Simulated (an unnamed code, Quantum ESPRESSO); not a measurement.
# Angle-resolved view of monolayer H-MoS2, part 3 of 6

How far below the vacuum do the levels of monolayer H-MoS2 lie, and where along the normal do they sit?

What experiments report for this system:
- Band energy, valence band maximum at K against Fermi level (zero bias): -1.84 eV (scanning tunnelling spectroscopy; monolayer grown on HOPG; 77 K; relative to Fermi level of graphite substrate; depends on doping and interface, not intrinsic to the monolayer). “Determination of band alignment in the single layer MoS2/WSe2 heterojunction”, 2014, arxiv:1406.5137.
- Work function, Fermi level below vacuum level: 5.2 eV (UPS; CVD monolayer; CVD sample; Fermi level depends on unintentional doping). “Oxidation kinetics and non-Marcusian charge transfer in dimensionally confined semiconductors”, 2023, pmc:10333350.
- Work function, monolayer MoS2: 4.45 eV (ultraviolet photoelectron spectroscopy; CVD-grown monolayer film; CVD-grown film on a substrate; unintentional doping may shift the work function). “Fabrication of Large-Area Molybdenum Disulfide Device Arrays Using Graphene/Ti Contacts”, 2021, pmc:8348625.

The unnamed code and Quantum ESPRESSO 7.5; DFT, LDA, plane-wave PAW, default files, scalar-relativistic (the session's first sound run).

So far, gap on the k-mesh (eV): step 2 (the crystal that the slab is cut from) 1.58.

## 4. Bands by layer (continued)

The intensity has structure finer than the step of the table below, so its rows give means over 1 eV, whole bins alone (the curve runs from -16.0 to 1.47 eV). Peaks (eV: height): S K-beta -3.4: 96.3, -1.6: 99.9; S K-beta, E along x -3.3: 103; S K-beta, E along y -3.3: 103; S K-beta, E along z -3.9: 107, -1.5: 146; S L2,3 -12.3: 99.6.

Shapes are the site's partial DOS without matrix elements, which overweights lines from ligand s bands. Table of intensity by emission energy less the core level's binding energy, zero at the valence-band maximum; means over each step; values in % of the unpolarised maximum:

```csv
emission energy less the core level's binding energy (eV),S K-beta,"S K-beta, E along x","S K-beta, E along y","S K-beta, E along z","S L2,3",Mo L-beta2
-15,0.803,0.726,0.726,0.959,5.05,4.75
-14,1.53,1.32,1.32,1.95,18.7,8.34
-13,2.74,2.41,2.41,3.40,60.5,15.2
-12,2.63,2.35,2.35,3.18,71.4,18.1
-11,1.69,1.63,1.63,1.81,12.3,12.4
-10,1.83,1.86,1.86,1.78,3.53,9.21
-9,2.56,2.66,2.66,2.36,1.73,9.74
-8,4.28,4.55,4.55,3.74,1.07,13.6
-7,10.0,11.0,11.0,7.98,0.855,24.1
-6,39.5,44.4,44.4,29.6,2.10,48.9
-5,68.2,74.5,74.5,55.5,3.54,73.8
-4,86.8,82.1,82.1,96.1,9.11,90.9
-3,87.2,95.6,95.6,70.3,3.10,98.8
-2,91.7,82.1,82.1,111,3.68,92.9
-1,74.8,55.0,55.0,114,2.78,91.3
0,22.3,16.5,16.5,34.1,0.745,61.4
```

Recipe: projected DOS times atomic cross section and asymmetry factor (unpolarised light, 54.7° from the beam), occupied states only, Fermi edge at 300 K, a Lorentzian width of 0.1 eV growing by 0.05 eV per eV of binding energy, and a resolution of 0.1 eV. Each atom is damped by exp[−depth/(λ cos θ)], θ = 0° from the normal, λ from the universal curve. Curves are cut 10 eV under the photon energy, above any shell that the free atom's threshold puts out of reach, or at the lower edge of the window: 11.2 eV at 21.2 eV, 16.1 eV at 40.8 eV, 16.1 eV at 1253.6 eV, 16.1 eV at 1486.7 eV and 16.1 eV at 9251.7 eV. A star in tables and legends marks shells that hold the states left over by the projection (1.1 % of the filled ones), a stand-in for orbitals that the files don't project on. Matrix elements of the solid and inelastic losses aren't modelled, nor non-dipole terms, which matter above 3 keV.

How the area divides among the shells (%):

```csv
shell,21.2 eV,40.8 eV,1253.6 eV,1486.7 eV,9251.7 eV
S 3s,0.0,7.6,31.2,33.9,70.2
S 3p,27.5,12.0,22.8,21.4,8.4
Mo 5s,0.0,0.1,1.0,1.1,5.8
Mo 4d,72.4,80.2,44.8,43.3,15.1
```

Cross sections used, in Mb an electron:

```csv
shell,21.2 eV,40.8 eV,1253.6 eV,1486.7 eV,9251.7 eV
S 3s,-,0.21,0.0014,9.8e-4,1.0e-5
S 3p,1.1,0.14,4.3e-4,2.5e-4,5.0e-7
Mo 5s,0.022,0.027,2.9e-4,2.2e-4,5.6e-6
Mo 4d,5.0,1.6,0.0014,8.4e-4,1.5e-6
```

Regions along c: top from 10.2 to 14.6 Å, middle from 8.5 to 9.7 Å.

States with weight above 0.08 nearest the zero at K of the zone, within the window kept, -6.0 to 4.0 eV (levels that the program groups as degenerate share a row):

```csv
E (eV),"weight, total","weight, top","weight, middle"
-5.67,1.00,0.24,0.20
-4.77,1.00,0.33,0.08
-4.28,1.00,0.28,0.20
-3.70,1.00,0.26,0.35
-2.97,1.00,0.40,0.04
-2.15,1.00,0.29,0.21
-0.20,1.00,0.09,0.70
1.41,1.00,0.05,0.62
3.05,1.00,0.25,0.36
3.51,1.00,0.11,0.65
```

States with weight above 0.08 nearest the zero at Γ of the zone, within the window kept, -6.0 to 4.0 eV (levels that the program groups as degenerate share a row):

```csv
E (eV),"weight, total","weight, top","weight, middle"
-5.83,1.00,0.22,0.41
-2.95,2.00,0.23,1.12
-1.79,1.00,0.32,0.09
-1.78,2.00,0.36,0.63
0.00,1.00,0.20,0.30
2.65,2.00,0.52,0.53
3.00,2.00,0.61,0.63
```

States with weight above 0.08 nearest the zero at M of the zone, within the window kept, -6.0 to 4.0 eV (levels that the program groups as degenerate share a row):

```csv
E (eV),"weight, total","weight, top","weight, middle"
-5.99,1.00,0.29,0.18
-4.92,1.00,0.34,0.10
-4.25,1.00,0.23,0.38
-3.44,1.00,0.20,0.27
-1.86,1.00,0.32,0.16
-1.19,1.00,0.32,0.14
-0.75,1.00,0.17,0.43
2.06,1.00,0.04,0.82
2.61,1.00,0.07,0.65
3.78,1.00,0.19,0.33
```

The largest force component on a free atom is 0.104 eV/Å. The relaxation held a dispersion term that this run leaves out, so the two needn't agree; the term doesn't enter the levels.

## 5. With PBEsol

This step: DFT, PBEsol, plane-wave PAW, default files, scalar-relativistic (unnamed code).

The run is repeated with PBEsol on the same cell, to see how much the levels hang on the functional.

input.yaml

```yaml
crystal:
  lattice:
    - [3.1841260821, 0.0, 0.0]
    - [-1.592063041, 2.7575340759, 0.0]
    - [0.0, 0.0, 18.1026500133]
  atoms:
    - { symbol: S, position: [0.3333333333, 0.6666666667, 0.5842729161] }
    - { symbol: Mo, position: [0.0, 0.0, 0.5] }
    - { symbol: S, position: [0.3333333333, 0.6666666667, 0.4157270839] }
kpoints:
  mp_grid: { grid: [12, 12, 1] }
scf:
  occupations: { method: fermi_dirac, width: 0.02 }
  n_extra_bands: 8
hamiltonian:
  xc: pbesol
  pseudopotentials: { kind: paw }
output:
  forces: true
  write_potential: true
  volumetric_format: []
  eigenstates:
    kpoints:
      - [0.33333333, 0.33333333, 0.0]
      - [0.31666667, 0.31666667, 0.0]
      - [0.3, 0.3, 0.0]
      - [0.28333333, 0.28333333, 0.0]
      - [0.26666667, 0.26666667, 0.0]
      - [0.25, 0.25, 0.0]
      # [... 40 more points ...]
      - [0.36666667, 0.26666667, 0.0]
      - [0.35, 0.3, 0.0]
    e_range: [-8.0, 6.0]
    unfold:
      supercell_matrix: [[1, 0, 0], [0, 1, 0], [0, 0, 1]]
      layers:
        axis: 3
        edges: [0.194765, 0.436795, 0.466856, 0.533144, 0.563205, 0.805235]
```

Command:

```console
dft run input.yaml --threads 4 --pin off --max-ram 12288MiB --backend cpu --events-out ev --progress --plain --runs-dir out
```

Numbers of over 12 decimals in the logs are rounded to 6 here.

What it wrote:

```text
[...]
Crystal: 3 atoms, lattice volume = 158.947 Å³
Basis set: ecut = 420 eV, 3121 PW (Γ), exchange–correlation on 48×48×250 points (8 copies of the dense FFT grid, shifted against one another)
Bands: 21, of which v1, the nominal top of the filled ones, is band 13 counted from 1 (12 counted from 0)
Symmetry: 12 space group operations
[...]
k-points: 19 of 144 (time reversal used)
[...]
SCF iter   1: F=—  HF=-6670.115539 eV  |F-HF|=—  |Δ(HF+E_count)|=         —  Δρ=4.26e-3  dr2=3.54e-2  ethr=1.77e-3  ⟨swp⟩=9.4  Hψ=2714  notcnv=0  defer=2
[...]
SCF iter   8: F=-6670.118372 eV  HF=-6670.118372 eV  |F-HF|=2.42e-9  |Δ(HF+E_count)|=   1.21e-8  Δρ=5.73e-7  dr2=5.65e-10  ethr=4.96e-11  ⟨swp⟩=9.6  Hψ=2650  notcnv=0
SCF 1 converged in 8 iterations: F = -6670.118372 eV  dr2 = 5.65e-10
[...]
SCF converged after 8 iterations
an eigenvalue changed by more than its tolerance at an iteration that met the thresholds in force, so the SCF went on 1 time: the last check found none over its tolerance
Free energy (F): -6670.118372 eV
[...]
Internal energy: -6670.118372 eV  (E = F + TS)
E sigma→0 (E₀):  -6670.118372 eV
Fermi energy:    0.270918 eV
[...]
--- Forces (eV/Å), atoms counted from 1 ---
  atom   1  S     -0.00000000     0.00000000     0.35605254
  atom   2  Mo    -0.00000000    -0.00000000     0.00000000
  atom   3  S     -0.00000000     0.00000000    -0.35605254
  max |Σ_I F_I| component: 6.48e-17 eV/Å
--- Band table (eV; the first three rows and the last of 19) ---
  k-point 0: bands = [... 9 lower, -2.2214, -2.2214, -2.2177, -0.4280, 2.2156, 2.2156, 2.5768, 2.5768, ... 4 higher]
  k-point 1: bands = [... 9 lower, -2.8631, -2.3851, -1.7207, -0.4928, 2.0797, 2.2985, 2.4064, 2.4525, ... 4 higher]
  k-point 2: bands = [... 9 lower, -2.9738, -2.7709, -1.5741, -0.7678, 1.8688, 2.0298, 2.1611, 2.8492, ... 4 higher]
  k-point 18: bands = [... 9 lower, -4.1769, -3.4272, -2.6065, -0.6333, 0.9795, 2.6386, 3.0926, 4.4076, ... 4 higher]
```

The job ended after 6.4 s (4 threads of Arm Neoverse V1, shared host; peak memory 0.42 GiB).

This step gave:

```
free energy                                                         : -6670.1184 eV
Fermi energy                                                        : 0.2709 eV
ionisation potential, upper face                                    : 5.876 eV
upper vacuum level less the lowest empty level (Kohn–Sham affinity) : 4.469 eV
ionisation potential, lower face                                    : 5.876 eV
```

A(k,E), total over k along the path and E. Zero: valence-band maximum.

Values in eV⁻¹, 12 rows by 16 columns, each cell a mean:
```
1.39 0.87 0.35 0.44 0.97 0.65 0.80 0.62 0.84 1.04 1.16 1.08 1.02 1.13 1.39 1.42
0.66 1.34 1.93 1.87 2.27 3.15 3.12 3.26 2.82 2.17 1.42 1.23 1.24 1.24 0.79 0.63
0.88 0.88 0.86 1.08 0.78 0.33 0.24 0.27 0.44 0.75 0.88 0.84 0.79 0.77 0.91 0.87
0.25 0.12 0.11 0.13 0.14 0.17 0.19 0.18 0.15 0.12 0.11 0.10 0.11 0.11 0.13 0.25
0.91 0.54 0.20 0.26 0.79 0.98 0.95 0.96 0.94 0.40 0.16 0.19 0.31 0.52 0.78 0.91
0.20 0.70 1.60 1.76 1.27 1.03 0.65 0.93 1.10 1.54 1.50 1.76 1.72 0.92 0.38 0.20
0.96 0.92 0.64 0.97 0.86 1.45 2.45 1.91 1.21 1.24 1.50 1.17 1.07 1.62 1.12 0.96
1.13 1.32 1.12 0.92 2.01 2.21 1.91 2.09 1.99 1.23 0.99 0.67 0.46 0.58 1.56 1.17
1.69 1.71 1.77 2.11 1.26 0.54 0.23 0.31 0.98 1.70 1.45 1.24 1.26 1.24 1.18 1.62
1.31 0.78 1.14 0.73 0.38 0.14 0.10 0.12 0.22 0.52 0.86 1.25 1.37 1.16 0.68 1.33
1.05 1.33 0.87 0.61 0.76 0.89 0.87 0.88 0.86 0.73 0.89 0.95 0.90 1.15 1.58 1.07
0.11 0.09 0.07 0.06 0.06 0.09 0.14 0.12 0.07 0.06 0.08 0.17 0.29 0.19 0.11 0.11
```
Columns: k along the path (Å⁻¹) from 0 to 3.11; rows upwards: E (eV) from -7.00 to 3.94.

Peaks of A(k,E) at the labelled points: for each region the eleven nearest the zero at most, each over 6 % of that point's highest, and the highest may be left out; weight and spread sum the levels within three half widths or 0.3 eV, so near peaks share levels. Peaks of the spectral function, the first 40 of 75 rows:

```csv
point,weight on,E (eV),A (1/eV),weight near the peak,rms spread of levels (eV)
K,total,-5.68,2.225,1,0
K,total,-4.8,2.431,1,0
K,total,-4.32,2.508,1,0
K,total,-3.74,2.419,1,0
K,total,-3,2.333,1,0
K,total,-2.18,2.251,1,0
K,total,-0.2,2.177,1,0
K,total,1.4,2.177,1,0
K,total,3.08,2.37,2,0.227
K,total,3.52,2.379,1,0
K,top,-5.68,0.541,0.24,0
K,top,-4.8,0.782,0.329,0
K,top,-4.32,0.71,0.28,0
K,top,-3.74,0.642,0.259,0
K,top,-3,0.893,0.395,0
K,top,-2.18,0.647,0.286,0
K,top,-0.2,0.212,0.094,0
K,top,1.4,0.109,0.046,0
K,top,3.06,0.554,0.249,0
K,top,3.52,0.287,0.108,0
K,middle,-5.68,0.441,0.2,0
K,middle,-4.78,0.231,0.076,0
K,middle,-4.3,0.508,0.204,0
K,middle,-3.74,0.795,0.354,0
K,middle,-3,0.15,0.043,0
K,middle,-2.18,0.473,0.211,0
K,middle,-0.2,1.504,0.699,0
K,middle,1.4,1.339,0.619,0
K,middle,3.08,0.932,1.015,0.218
K,middle,3.52,1.481,0.651,0
Γ,total,-5.86,2.147,1,0
Γ,total,-2.96,4.363,2,0
Γ,total,-1.8,6.442,3,0.002
Γ,total,0,2.208,1,0
Γ,total,2.66,4.909,4,0.181
Γ,total,3,4.919,4,0.181
Γ,top,-5.86,0.465,0.217,0
Γ,top,-2.96,0.514,0.23,0
Γ,top,-1.8,1.444,0.676,0.002
Γ,top,0,0.452,0.204,0
```

From the valence-band maximum. The planar mean, electrostatic potential by z:

```csv
z (Å),"planar mean, electrostatic potential (eV)"
0,5.88
1,5.88
2,5.88
3,5.88
4,5.88
5,5.86
6,5.45
7,-3.06
8,-7.26
9,-18.3
10,-6.86
11,-4.76
12,5.30
13,5.85
14,5.87
15,5.88
16,5.88
17,5.88
```

Levels are drawn here with a half width of 0.15 eV, so heights of A(k,E) don't compare between steps with other widths.

Side by side:

```csv
quantity,this run,base run,difference
"ionisation potential, upper face (eV)",5.876,6.0797,-0.204
upper vacuum level less the lowest empty level (Kohn–Sham affinity) (eV),4.4686,4.6731,-0.204
gap on the k-mesh (eV),1.4074,1.4066,7.9e-4
```

One result that differs is the upper vacuum level less the lowest empty level (Kohn–Sham affinity), 4.47 eV against 4.67 eV.

(Continued in part 4 of 6.)

[Logs are printed without paths, hosts, clocks, repeated set-up lines and the standing remarks that a program may print on its own settings, such as how far it seeks lower states.]

[Hosts, paths, dates, database ids (printed as entryN), source tags and the programs' standing remarks are cut or masked in the printed files.]

[Maps of the electrostatic potential energy from the unnamed code leave out the sawtooth potential of an applied field or a dipole correction, so their vacuum need not be flat; work functions include it.]
